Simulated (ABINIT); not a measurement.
# BaH2 (P6_3/mmc): G0W0 in ABINIT against the exchange cutoff

Aim: move the exchange cutoff of a G0W0 run on BaH2 (P6_3/mmc) over a wide range.

Method: PBEsol and many-body steps on it, plane waves, in ABINIT 10.8.3.

### 1. The starting structure

Symmetry: P6_3/mmc, No. 194, hexagonal system. Conventional cell: a = 4.462 Å, b = 4.462 Å, c = 6.055 Å, α = 90.00°, β = 90.00°, γ = 120.00°. Nearest to Ba lie 11 H at 2.58 to 3.03 Å. H has 5 Ba at 2.58 to 3.03 Å and 6 H at 2.99 Å nearest. Nearest to H lie 6 Ba at 2.99 Å and 8 H at 2.99 to 3.03 Å. Farther neighbours are not listed.

The cell and positions are those that the Materials Project relaxed with its own functionals (PBE, PBE+U or r2SCAN), kept fixed. Spin-orbit coupling is left out unless a step names it.

### 2. Screening, 3×3×2 mesh, 133 bands, screening to 130.6 eV

This step: ABINIT 10.8.3; RPA screening on PBEsol, plane waves, norm-conserving pseudopotentials.

The RPA dielectric matrix is built and inverted for each q.

File run.abi:

```
acell 3*1.0 Angstrom
rprim 
  4.462025052349 0.000000000014 0.000000000000
  -2.231012526186 3.864227047650 0.000000000000
  0.000000000000 0.000000000000 6.055292590000
ntypat 2
znucl 56 1
natom 6
typat 1 1 2 2 2 2
xred 
  0.666666666667 0.333333333333 0.750000000000
  0.333333333333 0.666666666667 0.250000000000
  0.333333333333 0.666666666667 0.750000000000
  0.666666666667 0.333333333333 0.250000000000
  0.000000000000 0.000000000000 0.500000000000
  0.000000000000 0.000000000000 0.000000000000
pp_dirpath "pseudos"
pseudos "Ba.upf, H.upf"
ecut 32
ngkpt 3 3 2
nshiftk 1
shiftk 0 0 0
kptopt 1
chksymbreak 0
istwfk *1
occopt 1
irdwfk 1
optdriver 3
nband 133
ecuteps 4.8
inclvkb 2
awtr 1
symchi 1
indata_prefix "in"
outdata_prefix "out"
tmpdata_prefix "tmp"
```

Command:

```bash
OMP_NUM_THREADS=1 mpirun -n 4 abinit run.abi > log
```

Log:

```text
.Version 10.8.3 of ABINIT. v10.8.2 released Aug 2026.

 Symmetries : space group P6_3/m m c (#194); Bravais hP (primitive hexag.)
[... echo of the input left out ...]
== DATASET  1 ==================================================================
-   mpi_nproc: 4, omp_nthreads: 1 (-1 if OMP is not activated)

--- !DatasetInfo
iteration_state: {dtset: 1, }
dimensions: {natom: 6, nkpt: 6, mband: 133, nsppol: 1, nspinor: 1, nspden: 1, mpw: 6126, }
cutoff_energies: {ecut:  32.0, pawecutdg:  -1.0, }
electrons: {nelect:   2.40000000E+01, charge:   0.00000000E+00, occopt:   1.00000000E+00, tsmear:   1.00000000E-02, }

 SCREENING: Calculation of the susceptibility and dielectric matrices

 Based on a program developped by R.W. Godby, V. Olevano, G. Onida, and L. Reining.
 Incorporated in ABINIT by V. Olevano, G.-M. Rignanese, and M. Torrent.
.Using double precision arithmetic ; gwpc =  8

[... cell and pseudopotentials left out ...]
--------------------------------------------------------------------------------

 ==== K-mesh for the wavefunctions ====
 Number of points in the irreducible wedge :     6
[... list of points left out ...]
 Together with 24 symmetry operations and time-reversal symmetry
 yields    18 points in the full Brillouin Zone.

 ==== Q-mesh for the screening function ====
 Number of points in the irreducible wedge :     6
[... list of points left out ...]
 Together with 24 symmetry operations and time-reversal symmetry
 yields    18 points in the full Brillouin Zone.

 setmesh: FFT mesh size selected  =    32x   32x   48
          total number of points  =        49152

 vcoul_init : cutoff-mode = AUXILIARY_FUNCTION
 q-points for optical limit:   1
     1)      0.000010    0.000020    0.000030

- screening: taking advantage of time-reversal symmetry
- Maximum band index for partially occupied states nbvw = 12
- Remaining bands to be divided among processors   nbcw = 121
- Number of bands treated by each node ~30

 Number of electrons calculated from density =   24.0000; Expected =   24.0000
 average of density, n =  0.034063
 r_s =    1.9137
 omega_plasma =   17.8032 [eV]

 calculating chi0 at frequencies [eV] :
  1    0.000000E+00    0.000000E+00
  2    0.000000E+00    1.780320E+01

--------------------------------------------------------------------------------
  q-point number  1        q = ( 0.000000, 0.000000, 0.000000) [r.l.u.]
--------------------------------------------------------------------------------
[... chi0 elements left out ...]
 For q-point:  0.000010 0.000020 0.000030
  dielectric constant =   5.8404
  dielectric constant without local fields =   6.5037

  Average fulfillment of the sum rule on Im[epsilon] for q-point    1 :     89.36  [%]
[... wings left out ...]
  q-point number  2        q = ( 0.333333, 0.000000, 0.000000) [r.l.u.]
--------------------------------------------------------------------------------
[... chi0 elements left out ...]
  Average fulfillment of the sum rule on Im[epsilon] for q-point    2 :     94.84  [%]

 [... 4 further q-points ...]
```

Elapsed: 58 s, on 4 MPI ranks of Intel Xeon Platinum 8259CL at 2.50GHz (Skylake/Cascade Lake), shared host; peak memory 1.4 GiB; 3.8 min of CPU time.

This step gave:

* ε∞ with local fields, on this mesh, along the program's q direction: 5.840
* the same without local fields: 6.504
* plasma frequency: 17.80 eV
* plane waves in the screening matrix: 329

Local fields lower ε∞ by 10 %. On a Γ-centred mesh this coarse the value itself is usually too large, while a short band sum pulls it down.

### 3. 3.2 Ha

This step: G0W0 on PBEsol, plane waves, norm-conserving pseudopotentials.

Changes to run.abi since step 2:

```diff
@@ -27,8 +27,17 @@
 irdwfk 1
-optdriver 3
+optdriver 4
 nband 133
+gwcalctyp 0
+ecutsigx 3.2
+symsigma 1
+nkptgw 2
+kptgw 
+  0.0000000000 0.0000000000 0.0000000000
+  0.3333333333 0.3333333333 0.5000000000
+bdgw 
+  11 14
+  11 14
 ecuteps 4.8
-inclvkb 2
-awtr 1
-symchi 1
+irdscr 1
+ppmodel 1
 indata_prefix "in"
```

Log:

```text
.Version 10.8.3 of ABINIT. v10.8.2 released Aug 2026.

 Symmetries : space group P6_3/m m c (#194); Bravais hP (primitive hexag.)
[... echo of the input left out ...]
== DATASET  1 ==================================================================
-   mpi_nproc: 4, omp_nthreads: 1 (-1 if OMP is not activated)

--- !DatasetInfo
iteration_state: {dtset: 1, }
dimensions: {natom: 6, nkpt: 6, mband: 133, nsppol: 1, nspinor: 1, nspden: 1, mpw: 6126, }
cutoff_energies: {ecut:  32.0, pawecutdg:  -1.0, }
electrons: {nelect:   2.40000000E+01, charge:   0.00000000E+00, occopt:   1.00000000E+00, tsmear:   1.00000000E-02, }

 SIGMA: Calculation of the GW corrections

 Based on a program developped by R.W. Godby, V. Olevano, G. Onida, and L. Reining.
 Incorporated in ABINIT by V. Olevano, G.-M. Rignanese, and M. Torrent.
.Using double precision arithmetic ; gwpc =  8

[... cell and pseudopotentials left out ...]
--------------------------------------------------------------------------------

 ==== K-mesh for the wavefunctions ====
 Number of points in the irreducible wedge :     6
[... list of points left out ...]
 Together with 24 symmetry operations and time-reversal symmetry
 yields    18 points in the full Brillouin Zone.

 ==== Q-mesh for screening function ====
 Number of points in the irreducible wedge :     6
[... list of points left out ...]
 Together with 24 symmetry operations and time-reversal symmetry
 yields    18 points in the full Brillouin Zone.

 vcoul_init : cutoff-mode = AUXILIARY_FUNCTION
 q-points for optical limit:   1
     1)      0.000010    0.000020    0.000030
 setmesh: FFT mesh size selected  =    25x   25x   40
          total number of points  =        25000

 Number of electrons calculated from density =   24.0000; Expected =   24.0000
 average of density, n =  0.034063
 r_s =    1.9137
 omega_plasma =   17.8032 [eV]

 === KS Band Gaps ===
  >>>> For spin  1
   Minimum direct gap =   2.7256 [eV], located at k-point      :   0.0000  0.0000  0.0000
   Fundamental gap    =   1.4734 [eV], Top of valence bands at :   0.0000  0.0000  0.0000
                                       Bottom of conduction at :   0.3333  0.3333  0.5000
 SIGMA fundamental parameters:
 PLASMON POLE MODEL  1
 number of plane-waves for SigmaX                  207
 number of plane-waves for SigmaC and W            207
 number of plane-waves for wavefunctions          6089
 number of bands                                   133
 number of independent spin polarizations            1
 number of spinorial components                      1
 number of k-points in IBZ                           6
 number of q-points in IBZ                           6
 number of symmetry operations                      24
 number of k-points in BZ                           18
 number of q-points in BZ                           18
 number of frequencies for dSigma/dE                 9
 frequency step for dSigma/dE [eV]                0.25
 number of omega for Sigma on real axis              0
 max omega for Sigma on real axis  [eV]           0.00
 zcut for avoiding poles [eV]                     0.10

 EPSILON^-1 parameters (SCR file):
 dimension of the eps^-1 matrix on file            329
 dimension of the eps^-1 matrix used               207
 number of plane-waves for wavefunctions          6089
 number of bands                                   133
 number of q-points in IBZ                           6
 number of frequencies                               2
 number of real frequencies                          1
 number of imag frequencies                          1

 matrix elements of self-energy operator (all in [eV])

 Perturbative Calculation

--- !SelfEnergy_ee
iteration_state: {dtset: 1, }
kpoint     : [   0.000,    0.000,    0.000, ]
spin       : 1
KS_gap     :    2.726
QP_gap     :    4.293
Delta_QP_KS:    1.568
data: !SigmaeeData |
     Band     E0 <VxcDFT>   SigX SigC(E0)      Z dSigC/dE  Sig(E)    E-E0       E
       11   3.623 -10.601 -13.407   1.850   0.774  -0.291 -11.341  -0.740   2.883
       12   4.131 -10.778 -13.431   1.685   0.777  -0.286 -11.531  -0.753   3.379
       13   6.857  -9.229  -4.614  -3.613   0.814  -0.229  -8.413   0.815   7.672
       14   6.857  -9.229  -4.614  -3.613   0.814  -0.229  -8.413   0.815   7.672

--- !SelfEnergy_ee
iteration_state: {dtset: 1, }
kpoint     : [   0.333,    0.333,    0.500, ]
spin       : 1
KS_gap     :    3.017
QP_gap     :    4.550
Delta_QP_KS:    1.533
data: !SigmaeeData |
     Band     E0 <VxcDFT>   SigX SigC(E0)      Z dSigC/dE  Sig(E)    E-E0       E
       11   2.587 -11.072 -14.251   2.154   0.777  -0.288 -11.868  -0.796   1.791
       12   2.587 -11.072 -14.251   2.154   0.777  -0.288 -11.868  -0.796   1.791
       13   5.605  -8.695  -4.182  -3.608   0.815  -0.228  -7.958   0.737   6.341
       14   5.605  -8.695  -4.182  -3.608   0.815  -0.228  -7.958   0.737   6.341

== END DATASET(S) ==============================================================
================================================================================

 -outvars: echo values of variables after computation  --------
           etotal      0.0000000000E+00
            nband         133
             nkpt           6
          spgroup         194
 [... the other variables as echoed above ...]

 Calculation completed.
```

Wall time 12 s (4 MPI ranks); peak memory 0.8 GiB.

Numbers from this step:

```
G0W0 gap on the points computed              : 2.962 eV
starting gap on the mesh                     : 1.473 eV
k of the valence top                         : 0, 0, 0
k of the conduction bottom                   : 0.3333, 0.3333, 0.5
Z at the valence top                         : 0.777
Z at the conduction bottom                   : 0.815
least direct G0W0 gap on the computed points : 4.293 eV
```

### 4. 6.4 Ha

Changes to run.abi since step 3:

```diff
@@ -30,3 +30,3 @@
 gwcalctyp 0
-ecutsigx 3.2
+ecutsigx 6.4
 symsigma 1
```

Log:

```text
.Version 10.8.3 of ABINIT. v10.8.2 released Aug 2026.

 Symmetries : space group P6_3/m m c (#194); Bravais hP (primitive hexag.)
[... echo of the input left out ...]
== DATASET  1 ==================================================================
-   mpi_nproc: 4, omp_nthreads: 1 (-1 if OMP is not activated)

--- !DatasetInfo
iteration_state: {dtset: 1, }
dimensions: {natom: 6, nkpt: 6, mband: 133, nsppol: 1, nspinor: 1, nspden: 1, mpw: 6126, }
cutoff_energies: {ecut:  32.0, pawecutdg:  -1.0, }
electrons: {nelect:   2.40000000E+01, charge:   0.00000000E+00, occopt:   1.00000000E+00, tsmear:   1.00000000E-02, }

 SIGMA: Calculation of the GW corrections

 Based on a program developped by R.W. Godby, V. Olevano, G. Onida, and L. Reining.
 Incorporated in ABINIT by V. Olevano, G.-M. Rignanese, and M. Torrent.
.Using double precision arithmetic ; gwpc =  8

[... cell and pseudopotentials left out ...]
--------------------------------------------------------------------------------

 ==== K-mesh for the wavefunctions ====
 Number of points in the irreducible wedge :     6
[... list of points left out ...]
 Together with 24 symmetry operations and time-reversal symmetry
 yields    18 points in the full Brillouin Zone.

 ==== Q-mesh for screening function ====
 Number of points in the irreducible wedge :     6
[... list of points left out ...]
 Together with 24 symmetry operations and time-reversal symmetry
 yields    18 points in the full Brillouin Zone.

 vcoul_init : cutoff-mode = AUXILIARY_FUNCTION
 q-points for optical limit:   1
     1)      0.000010    0.000020    0.000030
 setmesh: FFT mesh size selected  =    32x   32x   48
          total number of points  =        49152

 Number of electrons calculated from density =   24.0000; Expected =   24.0000
[...]
number of omega for Sigma on real axis              0
 max omega for Sigma on real axis  [eV]           0.00
 zcut for avoiding poles [eV]                     0.10

 EPSILON^-1 parameters (SCR file):
 dimension of the eps^-1 matrix on file            329
 dimension of the eps^-1 matrix used               329
 number of plane-waves for wavefunctions          6089
 number of bands                                   133
 number of q-points in IBZ                           6
 number of frequencies                               2
 number of real frequencies                          1
 number of imag frequencies                          1

 matrix elements of self-energy operator (all in [eV])

 Perturbative Calculation

--- !SelfEnergy_ee
iteration_state: {dtset: 1, }
kpoint     : [   0.000,    0.000,    0.000, ]
spin       : 1
KS_gap     :    2.726
QP_gap     :    4.301
Delta_QP_KS:    1.575
data: !SigmaeeData |
     Band     E0 <VxcDFT>   SigX SigC(E0)      Z dSigC/dE  Sig(E)    E-E0       E
       11   3.623 -10.601 -13.525   1.819   0.773  -0.294 -11.455  -0.854   2.769
       12   4.131 -10.778 -13.521   1.652   0.775  -0.290 -11.624  -0.846   3.285
       13   6.857  -9.229  -4.720  -3.612   0.814  -0.229  -8.499   0.730   7.586
[...]
--- !SelfEnergy_ee
iteration_state: {dtset: 1, }
kpoint     : [   0.333,    0.333,    0.500, ]
spin       : 1
KS_gap     :    3.017
QP_gap     :    4.610
Delta_QP_KS:    1.592
data: !SigmaeeData |
     Band     E0 <VxcDFT>   SigX SigC(E0)      Z dSigC/dE  Sig(E)    E-E0       E
[...]
13   5.605  -8.695  -4.271  -3.601   0.814  -0.228  -8.024   0.670   6.275
       14   5.605  -8.695  -4.271  -3.601   0.814  -0.228  -8.024   0.670   6.275

== END DATASET(S) ==============================================================
================================================================================

 -outvars: echo values of variables after computation  --------
           etotal      0.0000000000E+00
            nband         133
             nkpt           6
          spgroup         194
 [... the other variables as echoed above ...]

 Calculation completed.
```

The job ended after 23 s (4 MPI ranks; peak memory 1.2 GiB).

Numbers from this step:

- G0W0 gap on the points computed: 2.99 eV
- starting gap on the mesh: 1.473 eV
- k of the valence top: 0, 0, 0
- k of the conduction bottom: 0.3333, 0.3333, 0.5
- Z at the valence top: 0.775
- Z at the conduction bottom: 0.814
- least direct G0W0 gap on the computed points: 4.301 eV

(Part 1 of 2 ends here.)

[Paths, hosts, dates, memory and timing lines, banners, echoed tables and standing remarks are left out of the program output.]

[Logs are printed without paths, hosts, clocks, repeated set-up lines and the standing remarks that a program may print on its own settings, such as how far it seeks lower states.]

[Runs of the session that timed out or met a known fault of the program may be left out.]

[Hosts, paths, dates, database ids (printed as entryN), source tags and the programs' standing remarks are cut or masked in the printed files.]

[G0W0 gaps are taken among the corrected bands and points alone; a level outside them can change the order at an edge.]

[Where the unnamed code stands beside ABINIT at settings called matched, ABINIT's density can come from a denser mesh and the files from another edition; pairs whose starting gaps differed by over 0.03 eV were left out, so agreement reads better than it is.]
